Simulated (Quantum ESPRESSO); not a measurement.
# CdI2: optical spectrum from first principles

Aim: the dielectric function of CdI2, and the optical constants that follow from it. The cell comes from an older database entry, whose edges can differ from later determinations, mostly by under a per cent.

Calculated with Quantum ESPRESSO 7.5; DFT, PBE, plane waves with norm-conserving potentials (PseudoDojo), scalar-relativistic, independent-particle optical response without local fields and without the non-local commutator.

This account leaves out most program logs.

## Step 1: The structure

The structure is trigonal, space group P-3m1 (No. 164). The conventional cell has a = 4.244 Å, b = 4.244 Å, c = 6.859 Å, α = 90.00°, β = 90.00°, γ = 120.00°. Nearest to I lie 3 Cd at 2.99 Å. Nearest to Cd lie 6 I at 2.99 Å. Farther neighbours and most contacts between anions are not listed.

## Step 2: Ground state

The self-consistent density comes first; it also tells whether there is a gap, which decides the occupations and the need for a Drude term.

This step: DFT, PBE, plane waves with norm-conserving potentials (PseudoDojo), scalar-relativistic, ground state (Quantum ESPRESSO 7.5).

scf.in reads:

```
&control
  calculation = 'scf'
  prefix = 'x'
  outdir = './tmp'
  pseudo_dir = './'
  verbosity = 'high'
/
&system
  ibrav = 0
  nat = 3
  ntyp = 2
  ecutwfc = 90
  occupations = 'smearing'
  smearing = 'fd'
  degauss = 0.003675
  nbnd = 21
/
&electrons
  conv_thr = 1e-09
  electron_maxstep = 100
/
ATOMIC_SPECIES
  I 1.0 I.upf
  Cd 1.0 Cd.upf
CELL_PARAMETERS angstrom
  4.244000000022 0.000000000000 0.000000000000
  -2.122000000011 3.675411813681 0.000000000000
  0.000000000000 0.000000000000 6.859000000000
ATOMIC_POSITIONS crystal
  I 0.666666666667 0.333333333333 0.750800000000
  I 0.333333333333 0.666666666667 0.249200000000
  Cd 0.000000000000 0.000000000000 0.000000000000
K_POINTS automatic
  6 6 4 0 0 0
```

Launch:

```sh
> mpirun -n 4 pw.x -nk 4 -in scf.in
```

It took 20 s on 4 MPI ranks of Arm Neoverse V2, shared host; peak memory 0.14 GiB.

Read-outs, printed or worked out from the files:

```
total energy           : -402.5 Ry
gap on the k-mesh      : 2.403 eV
direct gap on the mesh : 2.623 eV
```

There is a gap, 2.40 eV on this mesh (points off the mesh can give less), so no carriers' term is needed.

## Step 3: Ground state with the final occupations

The ground state once more, with the occupations that the first run showed to fit.

scf.in, as its differences from that of step 2:

```diff
@@ -12,6 +12,3 @@
   ecutwfc = 90
-  occupations = 'smearing'
-  smearing = 'fd'
-  degauss = 0.003675
-  nbnd = 21
+  occupations = 'fixed'
 /
```

Launch:

```sh
> mpirun -n 4 pw.x -nk 4 -in scf.in
```

Elapsed: 16 s, on 4 MPI ranks; peak memory 0.14 GiB; 63 s of CPU time.

## Step 4: Bands on the whole mesh, 9×9×5

At the fixed density, many empty bands are solved on the mesh of the response, since the spectrum sums over them.

This step: DFT, PBE, plane waves with norm-conserving potentials (PseudoDojo), scalar-relativistic, bands at fixed density (Quantum ESPRESSO 7.5).

nscf.in, as its differences from scf.in of step 3:

```diff
@@ -1,3 +1,3 @@
 &control
-  calculation = 'scf'
+  calculation = 'nscf'
   prefix = 'x'
@@ -5,3 +5,2 @@
   pseudo_dir = './'
-  verbosity = 'high'
 /
@@ -13,2 +12,5 @@
   occupations = 'fixed'
+  nbnd = 57
+  nosym = .true.
+  noinv = .true.
 /
@@ -17,2 +19,3 @@
   electron_maxstep = 100
+  diago_full_acc = .true.
 /
@@ -30,2 +33,2 @@
 K_POINTS automatic
-  6 6 4 0 0 0
+  9 9 5 0 0 0
```

Launch:

```sh
> mpirun -n 4 pw.x -nk 4 -in nscf.in
```

Run time: 16 min. Hardware: 4 MPI ranks; peak memory 0.12 GiB.

## Step 5: Dielectric function

The spectrum is a sum over vertical transitions between filled and empty bands at the fixed density, so many empty bands are needed.

This step: DFT, PBE, plane waves with norm-conserving potentials (PseudoDojo), scalar-relativistic, independent-particle optical response without local fields and without the non-local commutator (Quantum ESPRESSO 7.5).

epsilon.in reads:

```
&inputpp
  prefix = 'x'
  outdir = './tmp'
  calculation = 'eps'
/
&energy_grid
  smeartype = 'gauss'
  intersmear = 0.2
  wmin = 0.0
  wmax = 22
  nw = 500
/
```

Launch:

```sh
> mpirun -n 4 epsilon.x -nk 4 -in epsilon.in
```

Run time: 3.5 s. Hardware: 4 MPI ranks; peak memory 0.07 GiB.

This step gave:

| Item | Value |
| --- | --- |
| electronic dielectric constant ε∞, mean over x, y and z (by symmetry where fewer were run) | 5.316 |
| main peak of Im epsilon, first axis | 5.834 eV |
| centre of weight of the strongest loss peak in the window | 16.10 eV |

Some rows of epsi_x.dat:

```text
# energy grid [eV]     epsi_x  epsi_y  epsi_z
#
    0.176352705    0.006027106    0.006027106    0.005876891
    1.234468938    0.050604252    0.050604252    0.050509006
    2.292585170    0.189338860    0.189338861    0.225986196
    3.350701403    2.764892557    2.764892557    3.563181505
    4.408817635    6.763136744    6.763136745    3.679482585
    5.466933868    6.896200660    6.896200661    8.315655574
    6.525050100    5.779453677    5.779453679    7.483069030
    7.583166333    4.840969762    4.840969764    4.362483759
    8.641282565    2.804427039    2.804427041    3.951328363
    9.699398798    2.070220169    2.070220172    1.804575153
   10.757515030    1.335049976    1.335049980    1.356167892
   11.815631263    0.929256104    0.929256108    0.827962315
   12.873747495    1.024368925    1.024368930    1.047762222
   13.931863727    0.999198961    0.999198966    0.876540730
   14.989979960    0.485577282    0.485577288    0.598318498
   16.048096192    0.366897821    0.366897828    0.368377662
   17.106212425    0.368804261    0.368804270    0.358676912
   18.164328657    0.337609639    0.337609649    0.355446764
   19.222444890    0.316478870    0.316478881    0.353537782
   20.280561122    0.282384338    0.282384351    0.289324273
   21.338677355    0.256767631    0.256767646    0.282721997
```

The Im ε has structure finer than the step of the table below, so its rows give means over 1 eV, whole bins alone (the curve runs from 0 to 22 eV). Peaks (eV: height): E ∥ x or y 3.9: 7.85, 5.2: 8.03, 5.8: 8.91; E ∥ z 3.5: 5.18, 4.6: 4.43, 5.6: 9.39, 6.7: 8.05, 8.2: 4.18.

Values under the direct gap are tails of Lorentzian lines. Im ε against photon energy; means over each step:

```csv
photon energy (eV),E ∥ x or y,E ∥ z
1,0.0398,0.0396
2,0.140,0.164
3,1.64,2.52
4,6.35,3.94
5,6.16,4.67
6,6.53,7.54
7,4.88,6.32
8,4.46,3.83
9,2.70,2.99
10,1.86,1.75
11,1.22,1.33
12,0.938,0.915
13,0.926,0.959
14,0.982,0.906
15,0.538,0.612
16,0.396,0.386
17,0.387,0.377
18,0.346,0.348
19,0.328,0.335
20,0.285,0.287
21,0.249,0.289
```

Table of Re ε by photon energy:

```csv
photon energy (eV),E ∥ x or y,E ∥ z
0.0,5.37,5.20
0.5,5.42,5.24
1.0,5.55,5.38
1.5,5.81,5.64
2.0,6.27,6.11
2.5,7.18,7.17
3.0,8.21,8.44
3.5,9.36,6.47
4.0,6.01,5.21
4.5,4.51,5.77
5.0,5.70,6.28
5.5,3.51,6.87
6.0,-0.773,1.27
6.5,0.803,2.43
7.0,-0.00603,-0.800
7.5,0.290,-0.927
8.0,-0.0278,0.0350
8.5,-1.66,-1.01
9.0,-1.24,-1.05
9.5,-1.12,-1.54
10.0,-1.12,-0.895
10.5,-0.838,-0.785
11.0,-0.557,-0.401
11.5,-0.437,-0.507
12.0,-0.249,-0.247
12.5,-0.0900,-0.0290
13.0,-0.0771,-0.0756
13.5,0.0608,0.0444
14.0,0.0912,-0.0438
14.5,-0.271,-0.154
15.0,-0.193,-0.166
15.5,0.0581,0.0271
16.0,0.123,0.111
16.5,0.278,0.269
17.0,0.237,0.250
17.5,0.326,0.332
18.0,0.379,0.388
18.5,0.382,0.377
19.0,0.407,0.436
19.5,0.435,0.405
20.0,0.464,0.475
20.5,0.482,0.513
21.0,0.495,0.453
21.5,0.523,0.495
22.0,0.529,0.532
```

The loss function −Im 1/ε at q → 0 has structure finer than the step of the table below, so its rows give means over 0.5 eV, whole bins alone (the curve runs from 0 to 22 eV). Peaks (eV: height): E ∥ x or y 13.27: 1.24, 15.25: 2.50; E ∥ z 12.26: 1.27, 15.47: 2.73.

Values under the direct gap are tails of Lorentzian lines. The loss function −Im 1/ε at q → 0 by energy loss; means over each step:

```csv
energy loss (eV),E ∥ x or y,E ∥ z
0.5,6.0e-4,6.2e-4
1.0,0.00125,0.00132
1.5,0.00203,0.00219
2.0,0.00315,0.00361
2.5,0.00703,0.00968
3.0,0.0205,0.0383
3.5,0.0381,0.0732
4.0,0.0770,0.0900
4.5,0.111,0.0877
5.0,0.101,0.0760
5.5,0.119,0.0776
6.0,0.151,0.131
6.5,0.181,0.132
7.0,0.210,0.149
7.5,0.218,0.215
8.0,0.213,0.273
8.5,0.243,0.238
9.0,0.325,0.301
9.5,0.337,0.321
10.0,0.420,0.448
10.5,0.508,0.543
11.0,0.651,0.630
11.5,0.846,0.703
12.0,1.03,1.06
12.5,1.05,1.08
13.0,1.04,0.979
13.5,1.12,1.11
14.0,0.940,1.11
14.5,1.12,1.18
15.0,1.86,1.49
15.5,2.30,2.43
16.0,2.24,2.28
16.5,1.73,1.82
17.0,1.86,1.78
17.5,1.57,1.52
18.0,1.29,1.30
18.5,1.28,1.26
19.0,1.21,1.10
19.5,1.11,1.14
20.0,0.988,0.922
20.5,0.910,0.881
21.0,0.785,0.894
21.5,0.737,0.837
```

Table of refractive index n and extinction k by photon energy:

```csv
photon energy (eV),"n, E ∥ x or y","k, E ∥ x or y","n, E ∥ z","k, E ∥ z"
0,2.32,0,2.28,0
1,2.36,0.00813,2.32,0.00817
2,2.50,0.0244,2.47,0.0267
3,2.88,0.248,2.96,0.563
4,2.80,1.34,2.43,0.839
5,2.63,1.11,2.61,0.721
6,1.74,1.95,2.19,1.88
7,1.52,1.52,1.71,1.93
8,1.54,1.55,1.36,1.34
9,0.964,1.47,1.01,1.44
10,0.707,1.27,0.722,1.19
11,0.600,0.958,0.721,0.960
12,0.609,0.787,0.558,0.747
13,0.680,0.735,0.711,0.762
14,0.763,0.701,0.641,0.674
15,0.402,0.596,0.477,0.627
16,0.514,0.376,0.504,0.377
17,0.589,0.333,0.588,0.310
18,0.665,0.251,0.672,0.254
19,0.682,0.241,0.701,0.235
20,0.710,0.199,0.717,0.197
21,0.722,0.162,0.702,0.198
22,0.742,0.147,0.745,0.152
```

The reflectivity at normal incidence has structure finer than the step of the table below, so its rows give means over 1 eV, whole bins alone (the curve runs from 0 to 22 eV). Peaks (eV: height): E ∥ x or y 3.9: 32.2, 5.2: 32.2, 6.0: 39.2, 6.9: 32.4, 8.4: 41.2, 9.7: 39.3, 11.4: 34.0; E ∥ z 6.0: 36.5, 7.3: 42.1, 7.7: 38.2, 8.8: 41.4, 9.5: 41.5, 11.8: 34.7, 15.3: 29.5.

The reflectivity at normal incidence by photon energy; means over each step:

```csv
photon energy (eV),E ∥ x or y (%),E ∥ z (%)
1,16.4,15.9
2,18.6,18.2
3,24.1,23.9
4,29.6,22.0
5,27.5,24.6
6,32.0,32.5
7,29.6,37.9
8,33.9,31.8
9,35.1,36.6
10,36.3,36.3
11,32.8,30.0
12,22.8,25.6
13,18.1,18.4
14,18.6,18.3
15,26.1,25.1
16,14.0,14.5
17,9.78,9.36
18,6.24,6.30
19,5.65,5.26
20,4.48,4.10
21,3.42,3.67
```

From ε follow the optical constants at some laser and lamp lines:

```csv
wavelength (nm),n xy,k xy,R (%) xy,1/α xy,n z,k z,R (%) z,1/α z
1064,2.37,0.010,16.5,8.6 µm,2.33,0.010,16.0,8.5 µm
633,2.49,0.023,18.3,2.2 µm,2.46,0.025,17.8,2.0 µm
532,2.60,0.039,19.8,1.1 µm,2.59,0.048,19.6,881 nm
365,3.08,0.488,27.0,59 nm,2.86,0.719,25.8,40 nm
308,2.75,1.340,30.6,18 nm,2.43,0.833,21.9,29 nm
248,2.63,1.109,27.0,18 nm,2.61,0.720,22.9,27 nm
193,1.84,1.502,28.7,10 nm,2.22,1.474,29.2,10 nm
```

Below the direct gap, k and the depth come from the tails of the Lorentzian lines, not from transitions.

Rows near the edge hang on the gap, which this functional as a rule makes too small, and phonon-assisted absorption is left out.

At 1064 nm the birefringence n(z) − n(x) is -0.037: the crystal is uniaxial negative at this level.

## Step 6: Results

```
electronic dielectric constant ε∞, mean over x, y and z (by symmetry where fewer were run) (independent particles) : 5.32
main peak of Im epsilon, first axis                                                                                : 5.83 eV
centre of weight of the strongest loss peak in the window, first axis                                              : 16.1 eV
```

At this level (PBE, independent particles) CdI2 has a mean ε∞ = 5.32 and n = 2.34 at 1550 nm (E ∥ x), and Im ε peaks at 5.8 eV (E ∥ x). Distinct maxima of Im ε, read by a parabola through the highest points, lie at 3.93 eV (7.9), 5.16 eV (8.0), 5.52 eV (7.3) and 5.83 eV (8.9) for E ∥ x or y. The static values by axis are 5.37 (xy), 5.20 (z). At 1064 nm the birefringence n(z) − n(x) is -0.037: the crystal is uniaxial negative at this level. Excitons and phonon-assisted transitions are missing, and so are local fields; PBE gaps are as a rule too small, which pulls the onset down and ε∞ up. Spin-orbit coupling is left out although heavy atoms are present. epsilon.x leaves out the commutator of the non-local potential, so its intensities are off, as a rule too high. The sum runs over mesh points, so small or evenly spaced maxima can still be ripples of the mesh.

[Machine, clock, banner and «Message from routine» lines are left out of the logs.]

[Logs are printed without paths, hosts, clocks, repeated set-up lines and the standing remarks that a program may print on its own settings, such as how far it seeks lower states.]

[Hosts, paths, dates, database ids (printed as entryN), source tags and the programs' standing remarks are cut or masked in the printed files.]
